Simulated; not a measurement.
# Na_i (void) in MgO (Fm-3m), charge +1

Wanted: the geometry of Na_i (void) at charge +1 in MgO (Fm-3m), and the states that it brings. We take a cell of 54 host atoms with 1 Na put in.

Calculated with an electronic-structure code; plane-wave PAW DFT, r2SCAN; relaxation and single points of a defect supercell at fixed charge in a uniform background.

## (1) The structure

The cell holds 55 atoms: 27 Mg, 27 O and 1 Na. Cell: a = 8.925 Å, b = 8.925 Å, c = 8.925 Å, α = 60.0°, β = 60.0°, γ = 60.0°. It derives from MgO (space group Fm-3m). Nearest the centre at fractional (0.250, 0.250, 0.917): Na55 at 0.00 Å, Mg25 at 1.82 Å, O2 at 1.82 Å, Mg19 at 1.82 Å, O24 at 1.82 Å, O12 at 1.82 Å, Mg7 at 1.82 Å, Mg29 at 1.82 Å. The cell carries charge +1.

Known beforehand: the electronic dielectric constant, 3.24, and the static one, 10.37, from a response run on this crystal (DFPT, PBEsol) at that run's own cell.

The cell's shortest repeat is 8.9 Å.

## (2) Geometry, r2SCAN

Random displacements of about 0.05 Å break the site symmetry at the start, so that the relaxation can reach a distorted minimum if there is one. Forces are taken at one point at (¼, ¼, ¼). The cell holds 1 electron fewer than the neutral one, with a uniform background that keeps it neutral on the whole.

Input file qp1.relax/input.yaml:

```yaml
crystal:
  lattice:
    - [0.0, 6.31124291, 6.31124291]
    - [6.31124291, 0.0, 6.31124291]
    - [6.31124291, 6.31124291, 0.0]
  atoms:
    - { symbol: Mg, position: [0.0, 0.0, 0.0] }
    - { symbol: O, position: [0.16666667, 0.16666667, 0.16666667] }
    - { symbol: Mg, position: [0.0, 0.0, 0.33333333] }
    - { symbol: O, position: [0.16666667, 0.16666667, 0.5] }
    - { symbol: Mg, position: [0.0, 0.0, 0.66666667] }
    - { symbol: O, position: [0.16666667, 0.16666667, 0.83333333] }
    - { symbol: Mg, position: [0.0, 0.33333333, 0.0] }
    - { symbol: O, position: [0.16666667, 0.5, 0.16666667] }
    - { symbol: Mg, position: [0.0, 0.33333333, 0.33333333] }
    - { symbol: O, position: [0.16666667, 0.5, 0.5] }
    - { symbol: Mg, position: [0.0, 0.33333333, 0.66666667] }
    - { symbol: O, position: [0.16666667, 0.5, 0.83333333] }
    - { symbol: Mg, position: [0.0, 0.66666667, 0.0] }
    - { symbol: O, position: [0.16666667, 0.83333333, 0.16666667] }
    - { symbol: Mg, position: [0.0, 0.66666667, 0.33333333] }
    - { symbol: O, position: [0.16666667, 0.83333333, 0.5] }
    - { symbol: Mg, position: [0.0, 0.66666667, 0.66666667] }
    - { symbol: O, position: [0.16666667, 0.83333333, 0.83333333] }
    - { symbol: Mg, position: [0.33333333, 0.0, 0.0] }
    - { symbol: O, position: [0.5, 0.16666667, 0.16666667] }
    - { symbol: Mg, position: [0.33333333, 0.0, 0.33333333] }
    - { symbol: O, position: [0.5, 0.16666667, 0.5] }
    - { symbol: Mg, position: [0.33333333, 0.0, 0.66666667] }
    - { symbol: O, position: [0.5, 0.16666667, 0.83333333] }
    - { symbol: Mg, position: [0.33333333, 0.33333333, 0.0] }
    - { symbol: O, position: [0.5, 0.5, 0.16666667] }
    - { symbol: Mg, position: [0.33333333, 0.33333333, 0.33333333] }
    - { symbol: O, position: [0.5, 0.5, 0.5] }
    - { symbol: Mg, position: [0.33333333, 0.33333333, 0.66666667] }
    - { symbol: O, position: [0.5, 0.5, 0.83333333] }
    - { symbol: Mg, position: [0.33333333, 0.66666667, 0.0] }
    - { symbol: O, position: [0.5, 0.83333333, 0.16666667] }
    - { symbol: Mg, position: [0.33333333, 0.66666667, 0.33333333] }
    - { symbol: O, position: [0.5, 0.83333333, 0.5] }
    - { symbol: Mg, position: [0.33333333, 0.66666667, 0.66666667] }
    - { symbol: O, position: [0.5, 0.83333333, 0.83333333] }
    - { symbol: Mg, position: [0.66666667, 0.0, 0.0] }
    - { symbol: O, position: [0.83333333, 0.16666667, 0.16666667] }
    - { symbol: Mg, position: [0.66666667, 0.0, 0.33333333] }
    - { symbol: O, position: [0.83333333, 0.16666667, 0.5] }
    - { symbol: Mg, position: [0.66666667, 0.0, 0.66666667] }
    - { symbol: O, position: [0.83333333, 0.16666667, 0.83333333] }
    - { symbol: Mg, position: [0.66666667, 0.33333333, 0.0] }
    - { symbol: O, position: [0.83333333, 0.5, 0.16666667] }
    - { symbol: Mg, position: [0.66666667, 0.33333333, 0.33333333] }
    - { symbol: O, position: [0.83333333, 0.5, 0.5] }
    - { symbol: Mg, position: [0.66666667, 0.33333333, 0.66666667] }
    - { symbol: O, position: [0.83333333, 0.5, 0.83333333] }
    - { symbol: Mg, position: [0.66666667, 0.66666667, 0.0] }
    - { symbol: O, position: [0.83333333, 0.83333333, 0.16666667] }
    - { symbol: Mg, position: [0.66666667, 0.66666667, 0.33333333] }
    - { symbol: O, position: [0.83333333, 0.83333333, 0.5] }
    - { symbol: Mg, position: [0.66666667, 0.66666667, 0.66666667] }
    - { symbol: O, position: [0.83333333, 0.83333333, 0.83333333] }
    - { symbol: Na, position: [0.25, 0.25, 0.916667] }
  host:
    repeats: [3, 3, 3]
    atoms:
      - { symbol: Mg, position: [0.0, 0.0, 0.0] }
      - { symbol: O, position: [0.5, 0.5, 0.5] }
total_charge: 1
basis:
  ecutwfc: 500
  xc_grid: 2
hamiltonian:
  xc: r2scan
  pseudopotentials: { kind: paw, paw: { folder: soft_1 } }
kpoints:
  mp_grid: { grid: [1, 1, 1], shift: [0.25, 0.25, 0.25] }
scf:
  occupations: { method: fixed }
  max_iter: 80
output:
  forces: true
  charged_corrections:
    epsilon: 3.24
    static_epsilon: 10.37
    defect_position: [0.25, 0.25, 0.916667]
relax:
  f_tol: 0.02
  max_steps: 80
  random_displacement: { amplitude: 0.05, seed: 6952 }
checkpoint:
  write: "../qp1.relax.run"
  compress: false
  write_wavefunctions: true
  write_every: 100000
```

Launch:

```console
$ dft run input.yaml --threads 4 --pin off --max-ram 7536MiB --backend cpu --events-out ev --progress --plain --runs-dir out
```

Numbers of over 12 decimals in the logs are rounded to 6 here.

The program printed:

```text
[... repeated set-up lines and file paths are left out, and long positions are rounded to six places ...]
Engine: dft, x86_64-unknown-linux-gnu
Pseudopotentials: kind: paw
Pseudopotential: Mg, paw, valence charge 10, recommended cutoff 500 eV (meta_gga), soft_1/Mg.paw
Pseudopotential: O, paw, valence charge 6, recommended cutoff 500 eV (meta_gga), soft_1/O.paw
Pseudopotential: Na, paw, valence charge 9, recommended cutoff 500 eV (meta_gga), soft_1/Na.paw
Functional definition: r2SCAN
  parameter k0 = 0.174
  parameter k1 = 0.065
  parameter a1 = 4.9479
  exchange = r2scan_x(k0 = k0, k1 = k1, a1 = a1)
  correlation = r2scan_c
Crystal: 55 atoms, lattice volume = 502.776 Å³
Basis set: ecut = 500 eV, 12675 PW (Γ), exchange–correlation on 144×144×144 points (8 copies of the dense FFT grid, shifted against one another)
Bands: 275, of which v1, the nominal top of the filled ones, is band 220 counted from 1 (219 counted from 0)
Symmetry: 1 space group operations
k-points: 1
Non-local potential: Mg, projectors of the file, l = 0: 3, l = 1: 2, l = 2: 1
Non-local potential: O, projectors of the file, l = 0: 2, l = 1: 2, l = 2: 1
Non-local potential: Na, projectors of the file, l = 0: 3, l = 1: 2, l = 2: 1
PAW form: soft (Blöchl's): semilocal exchange-correlation on the pseudo side does not see the compensation charge
PAW frozen core: Mg, regenerated for the run's functional (the file was generated under x = pbe(κ = 0.804, μ = 0.219515), c = pbe(β = 0.066725))
PAW frozen core: O, regenerated for the run's functional (the file was generated under x = pbe(κ = 0.804, μ = 0.219515), c = pbe(β = 0.066725))
PAW frozen core: Na, regenerated for the run's functional (the file was generated under x = pbe(κ = 0.804, μ = 0.219515), c = pbe(β = 0.066725))
PAW one-centre angular grid: Mg, 302 points (default); XC on 224 Gauss nodes
PAW one-centre angular grid: O, 302 points (default); XC on 160 Gauss nodes
PAW one-centre angular grid: Na, 302 points (default); XC on 317 of its mesh's 2451 points in the sphere
Initial density: superposition of atomic densities (chi_scale 0.1, normalization cell, long waves kept (reshape's long-wave potential 0.22 eV rms))
Initial wavefunctions: pseudopotential atomic-orbital guess
Functional: x = r2scan, c = r2scan; τ floored in thin density (d = 2e-4 eV/Å³)
SCF iter   1: F=—  HF=-68931.021254 eV  |F-HF|=—  |Δ(HF+E_count)|=         —  Δρ=8.73e-2  dr2=2.27e1  dr2_τ=2.08e0  ethr=3.10e-3  ⟨swp⟩=5.0  Hψ=818  notcnv=0  defer=52
preconditioner: auto → Resta (q_TF=auto, 2.668 Å⁻¹)  ε∞=3.0  [insulator: Δε(μ)=4.871 eV  Ē_g=17.083 eV  n_scr=168 (ndim 8)  ℏωp=24.3 eV  f_vac=0.000  ε∞_Penn≈3.0]
SCF iter   2: F=—  HF=-68936.825046 eV  |F-HF|=—  |Δ(HF+E_count)|=    5.80e0  Δρ=4.34e-2  dr2=6.39e0  dr2_τ=2.89e-1  ethr=3.10e-3  ⟨swp⟩=2.0  Hψ=496  notcnv=0  defer=49
SCF iter   3: F=—  HF=-68940.518634 eV  |F-HF|=—  |Δ(HF+E_count)|=    3.69e0  Δρ=1.04e-2  dr2=3.39e-1  dr2_τ=4.30e-2  ethr=1.45e-3  ⟨swp⟩=3.0  Hψ=491  notcnv=0  defer=53
SCF iter   4: F=—  HF=-68940.733291 eV  |F-HF|=—  |Δ(HF+E_count)|=   2.15e-1  Δρ=4.21e-3  dr2=6.67e-2  dr2_τ=9.45e-3  ethr=7.70e-5  ⟨swp⟩=3.0  Hψ=340  notcnv=0  defer=53
SCF iter   5: F=—  HF=-68940.727794 eV  |F-HF|=—  |Δ(HF+E_count)|=   5.50e-3  Δρ=8.87e-4  dr2=2.11e-3  dr2_τ=1.95e-4  ethr=1.52e-5  ⟨swp⟩=2.0  Hψ=404  notcnv=0  defer=53
SCF iter   6: F=—  HF=-68940.731434 eV  |F-HF|=—  |Δ(HF+E_count)|=   3.64e-3  Δρ=2.70e-4  dr2=2.46e-4  dr2_τ=3.14e-5  ethr=4.79e-7  ⟨swp⟩=2.0  Hψ=342  notcnv=0  defer=53
SCF iter   7: F=—  HF=-68940.731439 eV  |F-HF|=—  |Δ(HF+E_count)|=   4.43e-6  Δρ=6.26e-5  dr2=1.07e-5  dr2_τ=1.75e-6  ethr=5.59e-8  ⟨swp⟩=2.0  Hψ=334  notcnv=0  defer=53
SCF iter   8: F=-68940.731448 eV  HF=-68940.731448 eV  |F-HF|=3.30e-7  |Δ(HF+E_count)|=   9.32e-6  Δρ=1.34e-5  dr2=4.60e-7  dr2_τ=6.55e-8  ethr=2.27e-9  ⟨swp⟩=4.0  Hψ=721  notcnv=0
SCF 1 converged in 8 iterations: F = -68940.731448 eV  dr2 = 4.60e-7
  greatest PAW one-centre occupation: 1.007 electrons in one spin orbital (limit 2), on the Na atom at site 54 (counted from 0), in its partial waves of l = 1
relax step   1: F+E_penalty+E_count = -68940.73144820 eV  Δ(F+E_penalty+E_count) = +0.000e0 eV  max|allowed force component| = 4.861e0 eV/Å  Δτ_max = 0.0000 Å  (8 SCF iters, dr2 threshold 1.00e-5 eV, accepted)
[... the SCF cycles and remarks between the steps are left out from here to the last step ...]
relax step   2: F+E_penalty+E_count = -68943.70098626 eV  Δ(F+E_penalty+E_count) = -2.970e0 eV  max|allowed force component| = 3.029e0 eV/Å  Δτ_max = 0.1015 Å  (6 SCF iters, dr2 threshold 1.00e-4 eV, accepted)
relax step   3: F+E_penalty+E_count = -68946.06012973 eV  Δ(F+E_penalty+E_count) = -2.359e0 eV  max|allowed force component| = 6.747e-1 eV/Å  Δτ_max = 0.1950 Å  (6 SCF iters, dr2 threshold 1.00e-4 eV, accepted)
relax step   4: F+E_penalty+E_count = -68946.26204461 eV  Δ(F+E_penalty+E_count) = -2.019e-1 eV  max|allowed force component| = 2.375e-1 eV/Å  Δτ_max = 0.0937 Å  (6 SCF iters, dr2 threshold 2.85e-5 eV, accepted)
relax step   5: F+E_penalty+E_count = -68946.29144351 eV  Δ(F+E_penalty+E_count) = -2.940e-2 eV  max|allowed force component| = 3.069e-2 eV/Å  Δτ_max = 0.0271 Å  (5 SCF iters, dr2 threshold 3.52e-6 eV, accepted)
relax step   6: F+E_penalty+E_count = -68946.29140885 eV  Δ(F+E_penalty+E_count) = +3.466e-5 eV  max|allowed force component| = 4.013e-2 eV/Å  Δτ_max = 0.0034 Å  (5 SCF iters, rejected (line search))
relax step   7: F+E_penalty+E_count = -68946.29144423 eV  Δ(F+E_penalty+E_count) = -7.251e-7 eV  max|allowed force component| = 3.105e-2 eV/Å  Δτ_max = 0.0000 Å  (5 SCF iters, accepted)
relax step   8: F+E_penalty+E_count = -68946.29140999 eV  Δ(F+E_penalty+E_count) = +3.425e-5 eV  max|allowed force component| = 4.011e-2 eV/Å  Δτ_max = 0.0034 Å  (5 SCF iters, rejected (line search))
SCF iter   1: F=—  HF=-68946.290957 eV  |F-HF|=—  |Δ(HF+E_count)|=         —  Δρ=8.95e-5  dr2=2.88e-5  dr2_τ=4.03e-4  ethr=6.32e-8  ⟨swp⟩=4.0  Hψ=572  notcnv=0  defer=53
SCF iter   2: F=—  HF=-68946.291555 eV  |F-HF|=—  |Δ(HF+E_count)|=   5.98e-4  Δρ=4.80e-5  dr2=8.82e-6  dr2_τ=6.43e-7  ethr=6.54e-9  ⟨swp⟩=2.0  Hψ=487  notcnv=0  defer=46
SCF iter   3: F=—  HF=-68946.291554 eV  |F-HF|=—  |Δ(HF+E_count)|=   4.75e-7  Δρ=1.64e-5  dr2=8.82e-7  dr2_τ=1.89e-7  ethr=2.01e-9  ⟨swp⟩=2.0  Hψ=434  notcnv=0  defer=46
SCF iter   4: F=-68946.291554 eV  HF=-68946.291554 eV  |F-HF|=2.41e-8  |Δ(HF+E_count)|=   1.75e-8  Δρ=5.11e-6  dr2=6.16e-8  dr2_τ=8.50e-9  ethr=2.27e-11  ⟨swp⟩=3.0  Hψ=946  notcnv=0
SCF 9 converged in 4 iterations: F = -68946.291554 eV  dr2 = 6.16e-8
relax step   9: F+E_penalty+E_count = -68946.29155444 eV  Δ(F+E_penalty+E_count) = -1.102e-4 eV  max|allowed force component| = 7.515e-3 eV/Å  Δτ_max = 0.0015 Å  (4 SCF iters, accepted)
NSCF: frozen V_eff on 1 k-points
the band table was solved once a step of the walk had ended and its energy, with any forces and stress, was formed, with the checks that follow a solve (1144 applications of the Hamiltonian). They found nothing against the state; [...]
iter 1 solved again at ethr=1.40e-11 eV; its pass at ethr=3.10e-3 eV (dr2=6.17e-8 eV) is discarded
SCF iter   1: F=—  HF=-68946.291554 eV  |F-HF|=—  |Δ(HF+E_count)|=         —  Δρ=5.11e-6  dr2=6.17e-8  dr2_τ=8.51e-9  ethr=1.40e-11  ⟨swp⟩=1.0  Hψ=766  notcnv=0
SCF iter   2: F=-68946.291554 eV  HF=-68946.291554 eV  |F-HF|=6.71e-9  |Δ(HF+E_count)|=   2.66e-8  Δρ=2.77e-6  dr2=1.86e-8  dr2_τ=1.69e-9  ethr=1.40e-11  ⟨swp⟩=4.0  Hψ=611  notcnv=0
SCF 10 converged in 2 iterations: F = -68946.291554 eV  dr2 = 1.86e-8
NSCF: frozen V_eff on 1 k-points
the band table was solved once a step of the walk had ended and its energy, with any forces and stress, was formed, with the checks that follow a solve (798 applications of the Hamiltonian). They found nothing against the state; [...]
SCF converged after 2 iterations
Free energy (F): -68946.291554 eV
Harris-Foulkes:  -68946.291554 eV  (|F-HF|=6.71e-9)
Internal energy: -68946.291554 eV  (E = F + TS)
E sigma→0 (E₀):  -68946.291554 eV
Fermi energy:    7.917851 eV
--- Per-component energies (eV) ---
  E_band       = -8509.538242
  E_kinetic    = 6727.912920
  E_local      = -46743.772897  (includes V_loc(G=0)·N_el)
  E_nonlocal   = 6943.483252
  E_hartree    = 15548.008978
  E_xc         = -2698.312109
  E_vxc        = -3887.871890  (∫ρ·V_xc dr)
  E_paw        = -12966.447804  (= ΣΔE_a)
  E_vpaw       = -2893.835713  (= ΣTr[D̂ρ^β])
  E_aug_tail   = 0.007501  (compensation charges beyond the density's cutoff)
  E_vtau       = 248.520501  (kinetic-family band-sum trace: ∫τ·v_τ [+ j·A + Jᵃ·Aᵃ] dr)
  E_ewald      = -35755.575099
  E_core_change = -1.596295  (= ΣΔE_core)
  E_smearing   = -0.000000  (= −TS)
  E_closure    = 0.000000  (closes the sum)
  E_deformation_potential = 18.793726  (in the stress; not in F)
  Σ components = -68946.291554   (vs F -68946.291554, Δ=0.00e0)
--- Forces (eV/Å), atoms counted from 1 ---
  atom   1  Mg     0.00004359     0.00134496    -0.00033749
  atom   2  O     -0.00025883     0.00397466    -0.00326100
  [... 3 atoms left out ...]
  atom   6  O     -0.00254006     0.00054134     0.00236556
  atom   7  Mg     0.00003017     0.00178633     0.00121320
  atom   8  O      0.00231251     0.00075535     0.00016674
  [... 3 atoms left out ...]
  atom  12  O      0.00112340    -0.00179016     0.00402860
  [... 6 atoms left out ...]
  atom  19  Mg     0.00174218     0.00174541     0.00532076
  [... 4 atoms left out ...]
  atom  24  O     -0.00227983     0.00080195    -0.00206106
  atom  25  Mg    -0.00179883     0.00028618     0.00112869
  [... 3 atoms left out ...]
  atom  29  Mg    -0.00026591     0.00288720    -0.00153297
  [... 25 atoms left out ...]
  atom  55  Na     0.00775741    -0.00699706    -0.00669229
  max |Σ_I F_I| component: 2.46e-2 eV/Å
--- Charged-cell corrections in eV (Makov–Payne, q = +1.000 e, ε = 10.370) ---
  F (periodic)     = -68946.291554  (uncorrected; the corrections below are reported, never added to it)
  E_corr1          = +0.252188  (monopole, q²α_M/2εL)
  F Makov-Payne    = -68946.039366  (F + E_corr1; no measured alignment; for a localised charge, not one spread in a band: unchecked)
  no potential alignment in this run, which stands beside a crystal: run the host's input off dft write-host-input, and read the two finished runs by dft place-levels (neither reads a slab, a wire or a sheet, whose cell leaves a vacuum)
--- Band table (eV) ---
  k-point 0: bands = ["-67.7599", "-67.7540", "-67.7538", "-67.7442", [... 267 left out ...] "21.5883", "21.5894", "21.6327", "21.7589"]
--- Relaxed structure (9 steps of the walk, 7 accepted, 0 SCFs on fresh bases) ---
  F+E_penalty+E_count = -68946.29155444 eV   max|allowed force component| = 7.515e-3 eV/Å
  atoms:
    - { symbol: Mg, position: [-0.000765, -0.001412, -0.000440] }
    - { symbol: O, position: [0.161327, 0.160723, 0.184318] }
    [... 3 atoms left out ...]
    - { symbol: O, position: [0.161342, 0.160651, 0.828651] }
    - { symbol: Mg, position: [-0.041785, 0.346881, 0.014744] }
    - { symbol: O, position: [0.166706, 0.501361, 0.169228] }
    [... 3 atoms left out ...]
    - { symbol: O, position: [0.161350, 0.516500, 0.828508] }
    [... 6 atoms left out ...]
    - { symbol: Mg, position: [0.347518, -0.042908, 0.014939] }
    [... 4 atoms left out ...]
    - { symbol: O, position: [0.517745, 0.160595, 0.828282] }
    - { symbol: Mg, position: [0.347933, 0.347365, 0.015219] }
    [... 3 atoms left out ...]
    - { symbol: Mg, position: [0.347675, 0.347134, 0.624938] }
    [... 25 atoms left out ...]
    - { symbol: Na, position: [0.251129, 0.249649, 0.917469] }
```

Elapsed: 1.8 min, on 4 threads of Intel Xeon Platinum 8259CL at 2.50GHz (Skylake/Cascade Lake), shared host; peak memory 1.6 GiB; 6.4 min of CPU time.

Step by step:

| step | energy less that of the first step (eV) | largest force component (eV/Å) |
| --- | --- | --- |
| 1 | 0.0000 | 4.8606 |
| 2 | -2.9695 | 3.0287 |
| 3 | -5.3287 | 0.6747 |
| 4 | -5.5306 | 0.2375 |
| 5 | -5.5600 | 0.0307 |
| 6 | -5.5600 | 0.0401 |
| 7 | -5.5600 | 0.0311 |
| 8 | -5.5600 | 0.0401 |
| 9 | -5.5601 | 0.0075 |

Relaxation steps 6, 8 were tried and not accepted.

The atoms that moved most (Å, from the sites as typed, ahead of the random displacement, the mean shift of all atoms taken out):

| atom | dx | dy | dz | length |
| --- | --- | --- | --- | --- |
| Mg25 | 0.182 | 0.181 | 0.181 | 0.314 |
| Mg19 | -0.179 | 0.177 | -0.181 | 0.310 |
| Mg29 | -0.179 | -0.180 | 0.178 | 0.310 |
| Mg7 | 0.176 | -0.178 | -0.178 | 0.307 |
| O24 | -0.073 | 0.073 | 0.074 | 0.127 |
| O12 | 0.071 | -0.071 | 0.071 | 0.123 |
| O2 | 0.071 | 0.070 | -0.071 | 0.123 |
| O6 | -0.070 | -0.070 | -0.071 | 0.122 |

The largest force component ends at 0.0075 eV/Å, within the tolerance of 0.02 eV/Å. The energy fell by 5.56 eV, counted from the randomly displaced start.

Neighbours of Na55 at the end:

| atom | distance (Å) |
| --- | --- |
| O24 | 1.943 |
| O2 | 1.945 |
| O12 | 1.945 |
| O6 | 1.950 |
| Mg25 | 2.130 |
| Mg29 | 2.132 |
| Mg19 | 2.132 |
| Mg7 | 2.135 |

(Continued in part 2 of 2.)

[Logs are printed without paths, hosts, clocks, repeated set-up lines and the standing remarks that a program may print on its own settings, such as how far it seeks lower states.]

[Hosts, paths, dates, database ids (printed as entryN), source tags and the programs' standing remarks are cut or masked in the printed files.]

[A defect's name tells the site on which it was built; relaxed atoms can leave that site.]

[For some hosts the program warned that the k-mesh of the response run may be too coarse for force constants and the static dielectric constant; such warnings are not shown here.]
